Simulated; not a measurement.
## λ, α²F and ρ(T) of NbAs (I4_1md)

Wanted: the electron–phonon coupling λ, α²F(ω) and the phonon-limited resistivity of NbAs (I4_1md), on meshes from cheap to dear.

Calculated with an electronic-structure code; DFT PBE, scalar-relativistic, plane waves, PAW.

**Measured values to reproduce.**

For NbAs (sintered polycrystalline pellet), “Properties of Binary Transition-Metal Arsenides (TAs)” (2012, arxiv:1205.3947) gives, by relaxation calorimetry: Sommerfeld coefficient γ (electronic heat capacity coefficient, fit below 8 K) 0.28 mJ/(mol K²).

## 1. The structure

It takes space group I4_1md (No. 109, tetragonal). The conventional cell has a = 3.452 Å, b = 3.452 Å, c = 11.680 Å, α = 90.00°, β = 90.00°, γ = 90.00°. Nb has 6 As at 2.60 to 2.63 Å nearest. Nearest to As lie 6 Nb at 2.60 to 2.63 Å. Farther neighbours are not listed.

## 2. Relaxation

Lattice constant and positions set the bands and the force constants, so the cell is relaxed first.

input.yaml reads:

```yaml
crystal:
  lattice:
    - [-1.72585, 1.72585, 5.84]
    - [1.72585, -1.72585, 5.84]
    - [1.72585, 1.72585, -5.84]
  atoms:
    - { symbol: Nb, position: [0.0, 0.0, 0.0] }
    - { symbol: Nb, position: [0.75, 0.25, 0.5] }
    - { symbol: As, position: [0.416, 0.416, 0.0] }
    - { symbol: As, position: [0.166, 0.666, 0.5] }
kpoints:
  mp_grid: { grid: [12, 12, 12] }
hamiltonian:
  xc: pbe
scf:
  occupations: { method: gaussian, width: 0.1 }
output:
  forces: true
  stress: true
  eigenvalues: true
  write_density: true
  write_potential: true
  elf: true
  volumetric_format: npy
relax:
  adjacent_minimum: "off"
  f_tol: 0.005
  max_steps: 80
  cell: { stress_tol: 0.05 }
```

The run is started by

```sh
$ dft run input.yaml --threads 8 --pin off --max-ram 16384MiB --backend cpu --events-out ev --progress --plain --runs-dir out
```

Numbers of over 12 decimals in the logs are rounded to 6 here.

The log of the run:

```text
basis.fft_grid_basis auto: the FFT boxes are laid along the combinations [[1, -1, 0], [0, 1, 0], [1, 0, 1]] of the cell's own vectors, 4.881, 6.330 and 3.452 Å long. The dense box has 36×45×24 points. Along the cell's own vectors, as sized, it would have 45×45×45, 2.34 times as many. Of the 8 symmetry operations that the crystal satisfies within crystal.symmetry.tolerance (time reversal apart; of a slab, those that k [...]
Engine: dft, aarch64-unknown-linux-gnu
Pseudopotentials: kind: paw
Pseudopotential: Nb, paw, valence charge 13, recommended cutoff 420 eV (normal), Nb.paw
Pseudopotential: As, paw, valence charge 15, recommended cutoff 420 eV (normal), As.paw
Functional definition: PBE
  parameter kappa = 0.804
  parameter beta = 0.066725
  exchange = pbe_x(kappa = kappa, mu = beta*pi^2/3)
  correlation = pbe_c(beta = beta)
Crystal: 4 atoms, lattice volume = 69.579 Å³
Basis set: ecut = 420 eV, 1371 PW (Γ), FFT grids on a1−a2, a2, a1+a3, exchange–correlation on 72×90×48 points (8 copies of the dense FFT grid, shifted against one another)
Bands: 34, of which v1, the nominal top of the filled ones, is band 28 counted from 1 (27 counted from 0)
Symmetry: 8 space group operations
Space group: I41md (ITA 109), of the structure as read, at distance tolerance 4.1e-5 Å
k-points: 163 of 1728 (time reversal used)
Non-local potential: Nb, projectors of the file, l = 0: 3, l = 1: 2, l = 2: 2, l = 3: 1
Non-local potential: As, projectors of the file, l = 0: 2, l = 1: 2, l = 2: 3, l = 3: 1
PAW form: soft (Blöchl's): semilocal exchange-correlation on the pseudo side does not see the compensation charge
PAW one-centre angular grid: Nb, 590 points (default); XC on 64 Gauss nodes
PAW one-centre angular grid: As, 590 points (default); XC on 64 Gauss nodes
Initial density: superposition of atomic densities (neutral atoms: chi_scale 0, normalization atom), corrected by the library's trained network
Initial wavefunctions: pseudopotential atomic-orbital guess
Functional: x = pbe(κ = 0.804, μ = 0.219515), c = pbe(β = 0.066725)
SCF iter   1: F=—  HF=-18819.584121 eV  |F-HF|=—  |Δ(HF+E_count)|=         —  Δρ=7.15e-3  dr2=2.40e-2  ethr=1.77e-3  ⟨swp⟩=5.3  Hψ=21958  notcnv=0
preconditioner: auto → Kerker (q_TF=auto, 2.631 Å⁻¹)  [metal: Δε(μ)=0.019 eV  Ē_g=6.951 eV  σ=0.100 eV  W_gap=0.11  n_scr=24 (ndim 8)  ℏωp=19.9 eV  f_vac=0.000  D(μ)=0.73/eV (n_scr^D=2)]
SCF iter   2: F=—  HF=-18819.583640 eV  |F-HF|=—  |Δ(HF+E_count)|=   4.81e-4  Δρ=4.21e-3  dr2=8.14e-3  ethr=4.29e-5  ⟨swp⟩=1.0  Hψ=6846  notcnv=0
SCF iter   3: F=—  HF=-18819.584251 eV  |F-HF|=—  |Δ(HF+E_count)|=   6.11e-4  Δρ=6.35e-4  dr2=2.41e-4  ethr=1.45e-5  ⟨swp⟩=3.0  Hψ=9698  notcnv=0
SCF iter   4: F=—  HF=-18819.584144 eV  |F-HF|=—  |Δ(HF+E_count)|=   1.07e-4  Δρ=3.04e-4  dr2=7.09e-5  ethr=4.31e-7  ⟨swp⟩=2.0  Hψ=9339  notcnv=0
SCF iter   5: F=—  HF=-18819.584137 eV  |F-HF|=—  |Δ(HF+E_count)|=   6.80e-6  Δρ=8.28e-5  dr2=6.18e-6  ethr=1.27e-7  ⟨swp⟩=2.0  Hψ=6313  notcnv=0
SCF iter   6: F=—  HF=-18819.584136 eV  |F-HF|=—  |Δ(HF+E_count)|=   1.08e-6  Δρ=1.80e-5  dr2=2.91e-7  ethr=1.10e-8  ⟨swp⟩=2.3  Hψ=9330  notcnv=0
SCF iter   7: F=-18819.584136 eV  HF=-18819.584136 eV  |F-HF|=6.62e-10  |Δ(HF+E_count)|=   1.74e-8  Δρ=3.94e-6  dr2=1.12e-8  ethr=1.79e-10  ⟨swp⟩=10.8  Hψ=35521  notcnv=0
SCF 1 converged in 7 iterations: F = -18819.584136 eV  dr2 = 1.12e-8
  greatest PAW one-centre occupation: 0.999 electrons in one spin orbital (limit 2), on the As atom at site 2 (counted from 0), in its partial waves of l = 2
relax step   1: F+E_penalty+E_count = -18819.58413598 eV  Δ(F+E_penalty+E_count) = +0.000e0 eV  max|allowed force component| = 2.963e-1 eV/Å  Δτ_max = 0.0000 Å  P = +3.281 GPa  Ω = 69.579 Å³  (7 SCF iters, dr2 threshold 1.00e-7 eV, accepted)
Crystal: 4 atoms, lattice volume = 72.231 Å³
Basis set: ecut = 420 eV, 1403 PW (Γ), FFT grids on a1−a2, a2, a1+a3, exchange–correlation on 72×90×48 points (8 copies of the dense FFT grid, shifted against one another)
Initial density: handed on by an earlier stage of this run
Initial wavefunctions: those handed on with the density
iter 1 solved again at ethr=3.91e-6 eV; its pass at ethr=3.10e-3 eV (dr2=2.19e-3 eV) is discarded
SCF iter   1: F=—  HF=-18819.589980 eV  |F-HF|=—  |Δ(HF+E_count)|=         —  Δρ=2.24e-3  dr2=2.19e-3  ethr=3.91e-6  ⟨swp⟩=1.1  Hψ=29242  notcnv=0
preconditioner: auto → Kerker (q_TF=auto, 2.615 Å⁻¹)  [metal: Δε(μ)=0.016 eV  Ē_g=6.701 eV  σ=0.100 eV  W_gap=0.09  n_scr=24 (ndim 8)  ℏωp=19.5 eV  f_vac=0.000  D(μ)=0.75/eV (n_scr^D=2)]
SCF iter   2: F=—  HF=-18819.589996 eV  |F-HF|=—  |Δ(HF+E_count)|=   1.63e-5  Δρ=1.39e-3  dr2=9.12e-4  ethr=3.91e-6  ⟨swp⟩=1.0  Hψ=5542  notcnv=0
SCF iter   3: F=—  HF=-18819.590003 eV  |F-HF|=—  |Δ(HF+E_count)|=   7.45e-6  Δρ=2.03e-4  dr2=3.61e-5  ethr=1.63e-6  ⟨swp⟩=2.5  Hψ=7189  notcnv=0
SCF iter   4: F=—  HF=-18819.589995 eV  |F-HF|=—  |Δ(HF+E_count)|=   8.80e-6  Δρ=9.53e-5  dr2=7.45e-6  ethr=6.44e-8  ⟨swp⟩=2.0  Hψ=9575  notcnv=0
SCF iter   5: F=—  HF=-18819.589994 eV  |F-HF|=—  |Δ(HF+E_count)|=   7.01e-7  Δρ=3.15e-5  dr2=1.02e-6  ethr=1.33e-8  ⟨swp⟩=2.0  Hψ=9776  notcnv=0
SCF iter   6: F=-18819.589994 eV  HF=-18819.589994 eV  |F-HF|=3.62e-9  |Δ(HF+E_count)|=   5.22e-8  Δρ=7.74e-6  dr2=5.89e-8  ethr=7.14e-10  ⟨swp⟩=8.7  Hψ=36725  notcnv=0
SCF 2 converged in 6 iterations: F = -18819.589994 eV  dr2 = 5.89e-8
  Residual-converged pass: ⟨swp⟩=1.0  Hψ=6200  notcnv=0  max |occ|·‖R‖ = 7.1e-9 eV (tolerance 1.0e-8 eV)  dr2=5.89e-8  dr2_onsite=2.61e-9  max |Δocc| = 2.9e-11
  greatest PAW one-centre occupation: 0.999 electrons in one spin orbital (limit 2), on the As atom at site 3 (counted from 0), in its partial waves of l = 2
relax step   2: F+E_penalty+E_count = -18819.58999401 eV  Δ(F+E_penalty+E_count) = -5.858e-3 eV  max|allowed force component| = 1.176e-1 eV/Å  Δτ_max = 0.0190 Å  P = -2.990 GPa  Ω = 72.231 Å³  energy of the carried Pulay correction = -4.731e-4 eV  (6 SCF iters, dr2 threshold 4.00e-7 eV, accepted)
Crystal: 4 atoms, lattice volume = 70.950 Å³
Basis set: ecut = 420 eV, 1395 PW (Γ), FFT grids on a1−a2, a2, a1+a3, exchange–correlation on 72×90×48 points (8 copies of the dense FFT grid, shifted against one another)
iter 1 solved again at ethr=5.56e-7 eV; its pass at ethr=3.10e-3 eV (dr2=3.11e-4 eV) is discarded
SCF iter   1: F=—  HF=-18819.604436 eV  |F-HF|=—  |Δ(HF+E_count)|=         —  Δρ=8.70e-4  dr2=3.29e-4  ethr=5.56e-7  ⟨swp⟩=1.4  Hψ=25206  notcnv=0
preconditioner: auto → Kerker (q_TF=auto, 2.623 Å⁻¹)  [metal: Δε(μ)=0.011 eV  Ē_g=6.801 eV  σ=0.100 eV  W_gap=0.06  n_scr=24 (ndim 8)  ℏωp=19.7 eV  f_vac=0.000  D(μ)=0.75/eV (n_scr^D=2)]
SCF iter   2: F=—  HF=-18819.604443 eV  |F-HF|=—  |Δ(HF+E_count)|=   7.07e-6  Δρ=5.41e-4  dr2=1.36e-4  ethr=5.56e-7  ⟨swp⟩=1.0  Hψ=5542  notcnv=0
SCF iter   3: F=—  HF=-18819.604447 eV  |F-HF|=—  |Δ(HF+E_count)|=   3.96e-6  Δρ=8.61e-5  dr2=6.43e-6  ethr=2.42e-7  ⟨swp⟩=2.3  Hψ=6824  notcnv=0
SCF iter   4: F=—  HF=-18819.604446 eV  |F-HF|=—  |Δ(HF+E_count)|=   1.14e-6  Δρ=4.04e-5  dr2=1.38e-6  ethr=1.15e-8  ⟨swp⟩=2.0  Hψ=9525  notcnv=0
iter 5 did not close the SCF: its close was put off for the readings that it lacked (scf_convergence_deferred on its scf_iter line)
SCF iter   5: F=-18819.604446 eV  HF=-18819.604446 eV  |F-HF|=1.23e-8  |Δ(HF+E_count)|=   1.09e-7  Δρ=1.24e-5  dr2=1.59e-7  ethr=2.46e-9  ⟨swp⟩=2.0  Hψ=9784  notcnv=0
SCF iter   6: F=-18819.604446 eV  HF=-18819.604446 eV  |F-HF|=5.75e-10  |Δ(HF+E_count)|=   8.33e-9  Δρ=3.06e-6  dr2=8.85e-9  ethr=2.84e-10  ⟨swp⟩=5.8  Hψ=31995  notcnv=0
SCF 3 converged in 6 iterations: F = -18819.604446 eV  dr2 = 8.85e-9
relax step   3: F+E_penalty+E_count = -18819.60444609 eV  Δ(F+E_penalty+E_count) = -1.445e-2 eV  max|allowed force component| = 6.525e-4 eV/Å  Δτ_max = 0.0058 Å  P = -0.157 GPa  Ω = 70.950 Å³  energy of the carried Pulay correction = -2.467e-4 eV  (6 SCF iters, dr2 threshold 4.00e-7 eV, accepted)
[...]
relax step   4: F+E_penalty+E_count = -18819.60451093 eV  Δ(F+E_penalty+E_count) = -6.484e-5 eV  max|allowed force component| = 1.270e-3 eV/Å  Δτ_max = 0.0004 Å  P = +0.002 GPa  Ω = 70.888 Å³  energy of the carried Pulay correction = -2.358e-4 eV  (6 SCF iters, dr2 threshold 1.10e-7 eV, accepted)
Initial wavefunctions: pseudopotential atomic-orbital guess (no wavefunctions were taken with the density)
iter 1 solved again at ethr=9.58e-9 eV; its pass at ethr=3.10e-3 eV (dr2=5.37e-6 eV) is discarded
SCF iter   1: F=—  HF=-18819.604747 eV  |F-HF|=—  |Δ(HF+E_count)|=         —  Δρ=3.87e-5  dr2=7.34e-8  ethr=9.58e-9  ⟨swp⟩=3.4  Hψ=37929  notcnv=0
SCF iter   2: F=—  HF=-18819.604748 eV  |F-HF|=—  |Δ(HF+E_count)|=   1.25e-6  Δρ=2.05e-5  dr2=2.86e-8  ethr=1.31e-10  ⟨swp⟩=2.0  Hψ=9018  notcnv=0
SCF iter   3: F=—  HF=-18819.604749 eV  |F-HF|=—  |Δ(HF+E_count)|=   5.88e-7  Δρ=6.22e-6  dr2=3.45e-9  ethr=5.11e-11  ⟨swp⟩=2.7  Hψ=10278  notcnv=0
SCF iter   4: F=—  HF=-18819.604749 eV  |F-HF|=—  |Δ(HF+E_count)|=   4.90e-8  Δρ=7.23e-7  dr2=1.64e-10  ethr=6.16e-12  ⟨swp⟩=2.0  Hψ=9675  notcnv=0
iter 5 did not close the SCF: its close was put off for the readings that it lacked (scf_convergence_deferred on its scf_iter line)
SCF iter   5: F=-18819.604749 eV  HF=-18819.604749 eV  |F-HF|=0.00e0  |Δ(HF+E_count)|=  2.91e-10  Δρ=8.35e-8  dr2=4.98e-12  ethr=1.00e-12  ⟨swp⟩=2.0  Hψ=9786  notcnv=0
SCF iter   6: F=-18819.604749 eV  HF=-18819.604749 eV  |F-HF|=3.64e-12  |Δ(HF+E_count)|=  3.64e-12  Δρ=1.56e-8  dr2=3.11e-13  ethr=1.00e-12  ⟨swp⟩=4.0  Hψ=21546  notcnv=0
SCF 5 converged in 6 iterations: F = -18819.604749 eV  dr2 = 3.11e-13
relax step   5: F+E_penalty+E_count = -18819.60474871 eV  Δ(F+E_penalty+E_count) = -2.378e-4 eV  max|allowed force component| = 1.268e-3 eV/Å  Δτ_max = 0.0000 Å  P = +0.003 GPa  Ω = 70.888 Å³  stress off target by 9.84e-3 GPa  SCF on the basis re-selected at this cell (its energy is not comparable with the rows above)  (6 SCF iters)
basis re-selected at this cell: Δ(F+E_penalty+E_count) = -2.378e-4 eV, ΔP = +0.001 GPa vs the last step (what re-selecting the basis moved, of the pressure what is left beyond the Pulay correction that the steps carried, after the strain that the cell walked since its last selection, with what the two solves' SCF thresholds leave and, on support functions, any second-order correction that the steps lacked; it is no m [...]
SCF converged after 6 iterations
Free energy (F): -18819.604749 eV
Harris-Foulkes:  -18819.604749 eV  (|F-HF|=3.64e-12)
Internal energy: -18819.601005 eV  (E = F + TS)
E sigma→0 (E₀):  -18819.602877 eV
Entropy (-TS):   -0.003744 eV (-0.936 meV/atom)
Fermi energy:    15.948428 eV
--- Per-component energies (eV) ---
  E_band       = -503.618419
  E_kinetic    = 996.647014
  E_local      = -4386.353003  (includes V_loc(G=0)·N_el)
  E_nonlocal   = -1101.147588
  E_hartree    = 2163.506553
  E_xc         = -511.239487
  E_vxc        = -587.070028  (∫ρ·V_xc dr)
  E_paw        = -9818.510873  (= ΣΔE_a)
  E_vpaw       = 247.292070  (= ΣTr[D̂ρ^β])
  E_aug_tail   = 0.000028  (compensation charges beyond the density's cutoff)
  E_ewald      = -6162.503651
  E_smearing   = -0.003744  (= −TS)
  E_closure    = -0.000000  (closes the sum)
  Σ components = -18819.604749   (vs F -18819.604749, Δ=0.00e0)
--- Forces (eV/Å), atoms counted from 1 ---
  atom   1  Nb    -0.00000000     0.00000000    -0.00126805
  atom   2  Nb     0.00000000     0.00000000    -0.00126805
  atom   3  As    -0.00000000    -0.00000000     0.00126806
  atom   4  As     0.00000000    -0.00000000     0.00126806
  max |Σ_I F_I| component: 3.83e-8 eV/Å
--- Stress (GPa, compression-positive) ---
       -0.000368       0.000000      -0.000000
        0.000000      -0.000368       0.000000
       -0.000000       0.000000       0.009839
  P = ⅓ Tr σ = 0.0030 GPa (0.030 kbar)
--- Band table (eV; the first three rows and the last of 163) ---
  k-point 0: bands = [... 24 lower, 13.9510, 14.3067, 14.5880, 14.5880, 16.6293, 17.1832, 18.3348, 18.8542, ... 2 higher]
  k-point 1: bands = [... 24 lower, 13.7191, 14.1392, 14.6810, 14.8093, 16.3970, 16.8925, 18.2940, 18.5857, ... 2 higher]
  k-point 2: bands = [... 24 lower, 13.3326, 14.3667, 15.0499, 15.1554, 16.2653, 16.2716, 18.0582, 18.4542, ... 2 higher]
  k-point 162: bands = [... 24 lower, 13.5107, 13.5107, 15.3966, 15.3966, 16.8929, 16.8929, 17.8436, 17.8436, ... 2 higher]
--- Relaxed structure (4 steps of the walk, 4 accepted, 1 SCFs on fresh bases) ---
  F+E_penalty+E_count = -18819.60474871 eV   max|allowed force component| = 1.268e-3 eV/Å   (the final SCF, on the basis selected at the relaxed cell)
  cell:  # Å, volume = 70.8881 Å³
    - [-1.736649, 1.736649, 5.876100]
    - [1.736649, -1.736649, 5.876100]
    - [1.736649, 1.736649, -5.876100]
  atoms:
    - { symbol: Nb, position: [-0.00109895, -0.00109895, 0] }
    - { symbol: Nb, position: [0.748901, 0.248901, 0.5] }
    - { symbol: As, position: [0.417099, 0.417099, 0] }
    - { symbol: As, position: [0.167099, 0.667099, 0.5] }
```

The job ended after 25 s (8 threads of Arm Neoverse V2, shared host; peak memory 0.68 GiB).

Step by step:

| step | energy less that of the first step (eV) | largest force component (eV/Å) | pressure (GPa) | volume (Å³) |
| --- | --- | --- | --- | --- |
| 1 | 0.0000 | 0.2963 | 3.28 | 69.58 |
| 2 | -0.0059 | 0.1176 | -2.99 | 72.23 |
| 3 | -0.0203 | 0.0007 | -0.16 | 70.95 |
| 4 | -0.0204 | 0.0013 | 0.00 | 70.89 |
| 5* | -0.0206 | 0.0013 | 0.00 | 70.89 |

Relaxation steps marked * repeat the geometry before them on a plane-wave basis chosen anew for their cell, so energy and pressure can jump there.

Forces are held to the 8 operations that the run works with; a distortion that breaks them can't arise in this run.

| conventional cell, symmetrised | before | after | change |
| --- | --- | --- | --- |
| a (Å) | 3.452 | 3.473 | +0.6 % |
| b (Å) | 3.452 | 3.473 | +0.6 % |
| c (Å) | 11.680 | 11.752 | +0.6 % |
| volume (Å³/atom) | 17.39 | 17.72 | +1.9 % |

The atoms that moved most (Å, as changes of fractional coordinates times the final cell):

| atom | dx | dy | dz | length |
| --- | --- | --- | --- | --- |
| Nb2 | 0.000 | 0.000 | -0.013 | 0.013 |
| As4 | 0.000 | 0.000 | 0.013 | 0.013 |
| As3 | 0.000 | 0.000 | 0.013 | 0.013 |
| Nb1 | 0.000 | 0.000 | -0.013 | 0.013 |

The relaxed structure:

```cif
data_structure
_symmetry_space_group_name_H-M 'P 1'
_symmetry_Int_Tables_number 1
_cell_length_a 6.3687
_cell_length_b 6.3687
_cell_length_c 6.3687
_cell_angle_alpha 148.352
_cell_angle_beta 148.352
_cell_angle_gamma 45.366
_cell_volume 70.89
loop_
_atom_site_label
_atom_site_type_symbol
_atom_site_fract_x
_atom_site_fract_y
_atom_site_fract_z
_atom_site_occupancy
Nb1 Nb 0.99890 0.99890 0.00000 1
Nb2 Nb 0.74890 0.24890 0.50000 1
As3 As 0.41710 0.41710 0.00000 1
As4 As 0.16710 0.66710 0.50000 1
```

Numbers from this step:

```yaml
pressure: 0.003034 GPa
volume_per_atom: 17.72 Å³
metallic_on_mesh: yes
gap_on_the_k_mesh: 0 eV
```

ELF in the ac plane of the conventional cell at fractional y = 0.000, with atoms of Nb and As within 0.2 Å of it. It is the smooth field of the valence electrons, not physical close to the nuclei.

Values, 24 rows by 14 columns, each cell a mean:
```
0.26 0.32 0.47 0.58 0.61 0.57 0.50 0.47 0.51 0.59 0.61 0.55 0.41 0.29
0.25 0.36 0.54 0.62 0.58 0.38 0.23 0.21 0.26 0.47 0.61 0.61 0.47 0.31
0.22 0.31 0.50 0.61 0.60 0.45 0.31 0.28 0.35 0.53 0.62 0.58 0.43 0.27
0.22 0.23 0.30 0.44 0.58 0.63 0.62 0.61 0.62 0.63 0.53 0.38 0.26 0.23
0.63 0.59 0.48 0.33 0.31 0.45 0.57 0.60 0.53 0.39 0.30 0.37 0.53 0.61
0.38 0.60 0.73 0.53 0.24 0.21 0.31 0.36 0.28 0.19 0.33 0.63 0.71 0.53
0.52 0.65 0.69 0.46 0.20 0.15 0.22 0.25 0.20 0.14 0.27 0.57 0.71 0.60
0.57 0.50 0.36 0.21 0.15 0.19 0.23 0.24 0.22 0.17 0.16 0.25 0.42 0.53
0.30 0.30 0.29 0.28 0.27 0.25 0.22 0.21 0.23 0.26 0.28 0.28 0.29 0.30
0.49 0.47 0.41 0.32 0.25 0.22 0.22 0.22 0.22 0.23 0.27 0.36 0.44 0.48
0.45 0.37 0.25 0.25 0.39 0.56 0.62 0.64 0.61 0.51 0.33 0.23 0.29 0.40
0.35 0.26 0.18 0.34 0.65 0.72 0.53 0.38 0.60 0.74 0.55 0.25 0.19 0.29
0.32 0.25 0.17 0.29 0.58 0.71 0.61 0.52 0.66 0.70 0.47 0.21 0.19 0.28
0.26 0.23 0.17 0.15 0.25 0.42 0.53 0.56 0.50 0.36 0.21 0.15 0.19 0.25
0.14 0.15 0.15 0.16 0.19 0.24 0.29 0.30 0.28 0.22 0.18 0.16 0.15 0.15
0.06 0.08 0.11 0.18 0.28 0.39 0.47 0.49 0.45 0.35 0.24 0.15 0.10 0.07
0.14 0.16 0.18 0.23 0.30 0.38 0.43 0.45 0.42 0.35 0.27 0.21 0.17 0.15
0.46 0.47 0.50 0.50 0.47 0.41 0.37 0.36 0.38 0.43 0.48 0.50 0.49 0.46
0.46 0.52 0.61 0.67 0.65 0.52 0.38 0.34 0.42 0.58 0.67 0.66 0.58 0.49
0.22 0.26 0.48 0.62 0.64 0.52 0.34 0.28 0.40 0.59 0.65 0.59 0.39 0.23
0.27 0.34 0.50 0.58 0.54 0.38 0.21 0.15 0.26 0.45 0.56 0.57 0.44 0.31
0.60 0.61 0.59 0.51 0.36 0.19 0.09 0.07 0.12 0.25 0.42 0.55 0.60 0.61
0.61 0.56 0.46 0.34 0.23 0.16 0.14 0.14 0.15 0.18 0.26 0.38 0.51 0.58
0.37 0.36 0.35 0.38 0.42 0.45 0.46 0.46 0.45 0.44 0.41 0.37 0.35 0.36
```
Columns run along a (3.5 Å), rows up along c (11.8 Å), edges of the conventional cell, whose origin can differ from the input's. Atoms in or near the plane, at fractional coordinates: Nb at (0.00, 0.75), Nb at (0.50, 0.50), As at (0.00, 0.17), As at (0.50, 0.92).

Electrostatic potential energy in the ac plane of the conventional cell at fractional y = 0.000, with atoms of Nb and As within 0.2 Å of it. With pseudopotentials it is smooth inside the atoms' cores, unlike the true potential.

Ten even steps from '0' (-58 eV) to '9' (20 eV), each cell a mean:
```
99987778778999
99987999987899
99987899977899
88888777788888
34578999998753
00157999987400
00258999987410
55789999998765
99999999999999
99999888899999
99987533457899
99874000015899
99874100025899
99988655578999
99999999999999
99999999999999
99999999999999
89999999999998
87789999999877
99878999998799
99778999998789
77889999999877
99999999999999
99999988999999
```
Columns run along a (3.5 Å; values clipped at the 3rd and 97th percentile), rows up along c (11.8 Å), edges of the conventional cell, whose origin can differ from the input's. Atoms in or near the plane, at fractional coordinates: Nb at (0.00, 0.75), Nb at (0.50, 0.50), As at (0.00, 0.17), As at (0.50, 0.92).

Valence density in the ac plane of the conventional cell at fractional y = 0.000, with atoms of Nb and As within 0.2 Å of it. It is the smooth field of the valence electrons, not physical close to the nuclei.

Ten steps, logarithmic in the rise over the least value, from '0' (0 e/Å³) to '9' (24 e/Å³), each cell a mean:
```
00112355432110
01124799863210
01123688753110
11112233322111
55321111112345
66542100012466
66531100012456
44311000001234
11000000000011
00001111111000
00012455532100
00124666654210
00124666653110
00012344421100
00000011100000
00000000000000
00000000000000
11110000000111
55321100011245
98632100012479
97521000012368
33210000001123
11100000000011
00001111111000
```
Columns run along a (3.5 Å), rows up along c (11.8 Å), edges of the conventional cell, whose origin can differ from the input's. Atoms in or near the plane, at fractional coordinates: Nb at (0.00, 0.75), Nb at (0.50, 0.50), As at (0.00, 0.17), As at (0.50, 0.92).

The largest force is now 0.0013 eV/Å and the largest stress component 0.0098 GPa.

[end of part 1 of 4]

[Logs are printed without paths, hosts, clocks, repeated set-up lines and the standing remarks that a program may print on its own settings, such as how far it seeks lower states.]

[Hosts, paths, dates, database ids (printed as entryN), source tags and the programs' standing remarks are cut or masked in the printed files.]
